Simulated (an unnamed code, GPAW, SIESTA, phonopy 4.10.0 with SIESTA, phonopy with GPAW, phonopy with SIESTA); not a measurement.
# MgS (Niningerite): zone-centre modes from displaced atoms, part 3 of 3

Is this structure of MgS (Niningerite) stable at the zone centre, and do the programs agree?

unnamed code; DFT LDA, scalar-relativistic, plane waves, PAW (first level; the others are named where they enter).

So far, highest optical zone-centre mode (no LO-TO term) (cm⁻¹): step 5 (reference phonons by linear response, LDA) 252; step 8 (force constants by phonopy, GPAW LDA (own cell)) 252.

## 12. From forces to phonons, SIESTA LDA DZP (own cell)

Level of this step: DFT LDA, numerical atomic orbitals (DZP), PseudoDojo norm-conserving pseudopotentials converted to PSML (phonopy 4.10.0 with SIESTA).

phonons.py reads:

```python
import numpy as np
import phonopy

ph = phonopy.load('phonopy_disp.yaml', produce_fc=False, is_nac=False)
f = np.load('forces.npy')
ph.forces = f - f.mean(axis=1, keepdims=True)
ph.produce_force_constants()
ph.symmetrize_force_constants()
ph.run_qpoints([[0, 0, 0]])
print('THz', np.round(ph.qpoints.frequencies[0], 3))
ph.set_irreps([0, 0, 0], degeneracy_tolerance=0.05)
ph.show_irreps()
```

Run with:

```bash
python phonons.py
```

The program printed:

```text
THz [0.    0.    0.    8.211 8.211 8.211]

-------------------------------
  Irreducible representations
-------------------------------
q-point: [0. 0. 0.]
Point group: m-3m
Point group at q-point: m-3m

Original rotation matrices:

     1         2         3         4         5         6
 --------  --------  --------  --------  --------  --------
  1  0  0  -1  0  0   1  1  1  -1 -1 -1   0  1  0   0 -1  0
  0  1  0   0 -1  0   0  0 -1   0  0  1   1  0  0  -1  0  0
  0  0  1   0  0 -1  -1  0  0   1  0  0  -1 -1 -1   1  1  1

     7         8         9        10        11        12
 --------  --------  --------  --------  --------  --------
  0  0 -1   0  0  1  -1 -1 -1   1  1  1   0 -1  0   0  1  0
  1  1  1  -1 -1 -1   0  0  1   0  0 -1  -1  0  0   1  0  0
  0 -1  0   0  1  0   0  1  0   0 -1  0   0  0 -1   0  0  1

    13        14        15        16        17        18
 --------  --------  --------  --------  --------  --------
  0  0  1   0  0 -1  -1  0  0   1  0  0   0  0  1   0  0 -1
 -1 -1 -1   1  1  1   0 -1  0   0  1  0   1  0  0  -1  0  0
  1  0  0  -1  0  0   1  1  1  -1 -1 -1   0  1  0   0 -1  0

    19        20        21        22        23        24
 --------  --------  --------  --------  --------  --------
 -1  0  0   1  0  0  -1 -1 -1   1  1  1   0 -1  0   0  1  0
  1  1  1  -1 -1 -1   0  1  0   0 -1  0   0  0 -1   0  0  1
  0  0 -1   0  0  1   1  0  0  -1  0  0   1  1  1  -1 -1 -1

    25        26        27        28        29        30
 --------  --------  --------  --------  --------  --------
  0  1  0   0 -1  0   0  0 -1   0  0  1   1  0  0  -1  0  0
 -1 -1 -1   1  1  1   0 -1  0   0  1  0   0  0  1   0  0 -1
  0  0  1   0  0 -1  -1  0  0   1  0  0  -1 -1 -1   1  1  1

    31        32        33        34        35        36
 --------  --------  --------  --------  --------  --------
  1  1  1  -1 -1 -1   0  1  0   0 -1  0   0  0 -1   0  0  1
[...]
37        38        39        40        41        42
 --------  --------  --------  --------  --------  --------
[...]
43        44        45        46        47        48
 --------  --------  --------  --------  --------  --------
[...]
Transformation matrix:

 0.000  0.500  0.500
 0.500  0.000  0.500
 0.500  0.500  0.000

Rotation matrices after transformation matrix:

     E         i        C4        S4       C4^2       sgh
 --------  --------  --------  --------  --------  --------
[...]
C4        S4       C4^2       sgh       C2        sgd
 --------  --------  --------  --------  --------  --------
[...]
C4^2       sgh       C2        sgd       C3        S6
 --------  --------  --------  --------  --------  --------
[...]
C2        sgd       C3        S6        C4        S4
 --------  --------  --------  --------  --------  --------
[...]
C3        S6        C2        sgd       C3        S6
 --------  --------  --------  --------  --------  --------
[...]
C4        S4        C3        S6        C4        S4
 --------  --------  --------  --------  --------  --------
[...]
0  1  0   0 -1  0   0  0  1   0  0 -1   0  0  1   0  0 -1
  1  0  0  -1  0  0   1  0  0  -1  0  0   0 -1  0   0  1  0

    C3        S6        C2        sgd       C3        S6
 --------  --------  --------  --------  --------  --------
  0 -1  0   0  1  0  -1  0  0   1  0  0   0 -1  0   0  1  0
  0  0  1   0  0 -1   0  0  1   0  0 -1   0  0 -1   0  0  1
 -1  0  0   1  0  0   0  1  0   0 -1  0   1  0  0  -1  0  0

    C2        sgd       C3        S6        C4        S4
 --------  --------  --------  --------  --------  --------
 -1  0  0   1  0  0   0  1  0   0 -1  0   1  0  0  -1  0  0
  0  0 -1   0  0  1   0  0 -1   0  0  1   0  0 -1   0  0  1
  0 -1  0   0  1  0  -1  0  0   1  0  0   0  1  0   0 -1  0

Character table:

  1 (  -0.000): T1u
    ( 3,   0.0) ( 3, 180.0) ( 1,   0.0) ( 1, 180.0) ( 1, 180.0) ( 1,   0.0)
    ( 1,   0.0) ( 1, 180.0) ( 1, 180.0) ( 1,   0.0) ( 1, 180.0) ( 1,   0.0)
    ( 1, 180.0) ( 1,   0.0) ( 1, 180.0) ( 1,   0.0) ( 0,   0.0) ( 0,   0.0)
    ( 1, 180.0) ( 1,   0.0) ( 0,   0.0) ( 0,   0.0) ( 1,   0.0) ( 1, 180.0)
    ( 0,   0.0) ( 0,   0.0) ( 1, 180.0) ( 1,   0.0) ( 0,   0.0) ( 0,   0.0)
    ( 1,   0.0) ( 1, 180.0) ( 0,   0.0) ( 0,   0.0) ( 1,   0.0) ( 1, 180.0)
    ( 0,   0.0) ( 0,   0.0) ( 1, 180.0) ( 1,   0.0) ( 0,   0.0) ( 0,   0.0)
    ( 1, 180.0) ( 1,   0.0) ( 0,   0.0) ( 0,   0.0) ( 1,   0.0) ( 1, 180.0)

  4 (   8.211): T1u
    ( 3,   0.0) ( 3, 180.0) ( 1,   0.0) ( 1, 180.0) ( 1, 180.0) ( 1,   0.0)
    ( 1,   0.0) ( 1, 180.0) ( 1, 180.0) ( 1,   0.0) ( 1, 180.0) ( 1,   0.0)
    ( 1, 180.0) ( 1,   0.0) ( 1, 180.0) ( 1,   0.0) ( 0,   0.0) ( 0,   0.0)
    ( 1, 180.0) ( 1,   0.0) ( 0,   0.0) ( 0,   0.0) ( 1,   0.0) ( 1, 180.0)
    ( 0,   0.0) ( 0,   0.0) ( 1, 180.0) ( 1,   0.0) ( 0,   0.0) ( 0,   0.0)
    ( 1,   0.0) ( 1, 180.0) ( 0,   0.0) ( 0,   0.0) ( 1,   0.0) ( 1, 180.0)
    ( 0,   0.0) ( 0,   0.0) ( 1, 180.0) ( 1,   0.0) ( 0,   0.0) ( 0,   0.0)
    ( 1, 180.0) ( 1,   0.0) ( 0,   0.0) ( 0,   0.0) ( 1,   0.0) ( 1, 180.0)
```

Worked out from the results:

```
highest optical zone-centre mode (no LO-TO term) : 273.9 cm⁻¹
lowest optical zone-centre mode                  : 273.9 cm⁻¹
```

No LO-TO term; unit eigenvectors of the mass-weighted matrix. Modes at Γ, with each element's share of the kinetic energy:

```csv
mode,frequency (cm⁻¹),symmetry,Mg %,S %
1,0.0,T1u,43,57
2,0.0,T1u,43,57
3,0.0,T1u,43,57
4,273.9,T1u,57,43
5,273.9,T1u,57,43
6,273.9,T1u,57,43
```

The highest optical mode goes from 252 cm⁻¹ in the first level to 274 cm⁻¹, in a cell 3.0 % larger.

## 13. The two compared: unnamed-code LDA and SIESTA LDA DZP (own cell)

Worked out from the results:

```
root-mean-square difference : 22 cm⁻¹
largest difference          : 22 cm⁻¹
```

Optical modes, paired by symmetry label. Frequencies side by side, by row:

```csv
q (reciprocal lattice),mode,unnamed-code LDA (cm⁻¹),SIESTA LDA DZP (own cell) (cm⁻¹)
0 0 0,4,251.9,273.9
0 0 0,5,251.9,273.9
0 0 0,6,251.9,273.9
```

The largest difference on the solved modes is 22.0 cm⁻¹, 8.7 % of the first level's highest frequency, on a mode that goes from 252 to 274 cm⁻¹. With one functional a miss of this size is no scatter between programs: it points to the atomic-orbital basis or the pseudopotentials of the second run.

## 14. All levels side by side

Results are set side by side.

Optical modes at the zone centre, no LO-TO term. Levels:

```csv
level,volume (Å³/atom),highest (cm⁻¹),median (cm⁻¹),lowest optical (cm⁻¹),imaginary modes,CPU time (s)
unnamed-code LDA,16.87,251.9,251.9,251.9,0,43.1
GPAW LDA 600 (own cell),16.88,251.6,251.6,251.6,0,–
SIESTA LDA DZP (own cell),17.37,273.9,273.9,273.9,0,–
```

The highest mode spans 251.6 to 273.9 cm⁻¹ over the rows.

## 15. What came out

```json
{
  "space group after relaxation": "Fm-3m",
  "volume per atom": "16.9 Å³",
  "gap on the k-mesh": "2.65 eV",
  "highest and lowest optical mode, unnamed-code LDA": "252 and 252 cm⁻¹",
  "highest and lowest optical mode, GPAW LDA 600 (own cell)": "252 and 252 cm⁻¹",
  "highest and lowest optical mode, SIESTA LDA DZP (own cell)": "274 and 274 cm⁻¹",
  "highest optical zone-centre mode (no LO-TO term) (first level)": "251.9 cm⁻¹"
}
```

With unnamed-code LDA the optical modes of MgS (Niningerite) at the zone centre lie at 252 cm⁻¹, so it is stable at Γ. Without the LO-TO term the highest polar mode is the transverse one. Each in its own relaxed cell, GPAW LDA 600 misses unnamed-code LDA by 0.11 %, and SIESTA LDA DZP, the farthest, misses it by 8.7 % of its highest frequency (root mean square). GPAW LDA 600 (own cell) and SIESTA LDA DZP (own cell) stand 8.8 % apart by the same measure. Where modes are paired by rank, a crossing of modes can hide larger changes than these shares show. No row of the table has an imaginary mode at the zone centre; other wavevectors were not solved. No LO-TO term was added to the displaced-cell results, so polar modes near Γ lack their splitting. These are harmonic frequencies at zero temperature: anharmonic shifts and linewidths and thermal expansion are left out.

Wall times in the study that this comes from, which may hold more runs than are used here (LDA, MgS, 2 atoms), on shared hosts:

| program | run | k-mesh | cutoff | basis | supercell | hardware | runs | wall time |
| --- | --- | --- | --- | --- | --- | --- | --- | --- |
| unnamed code | SCF | 6×6×6 | 420 eV | – | – | 4 threads of Arm Neoverse N1 | 1 | 0.5 s |
| unnamed code | cell relaxation | 8×8×8 | 420 eV | – | – | 4 threads of Arm Neoverse N1 | 2 | 1.7 to 2.4 s each |
| unnamed code | DFPT phonons | 8×8×8 | 420 eV | – | – | 4 threads of Arm Neoverse N1 | 1 | 12 s |

[Host names and launcher messages were left out of these logs when they were recorded.]

[Logs are printed without paths, hosts, clocks, repeated set-up lines and the standing remarks that a program may print on its own settings, such as how far it seeks lower states.]

[Hosts, paths, dates, database ids (printed as entryN), source tags and the programs' standing remarks are cut or masked in the printed files.]
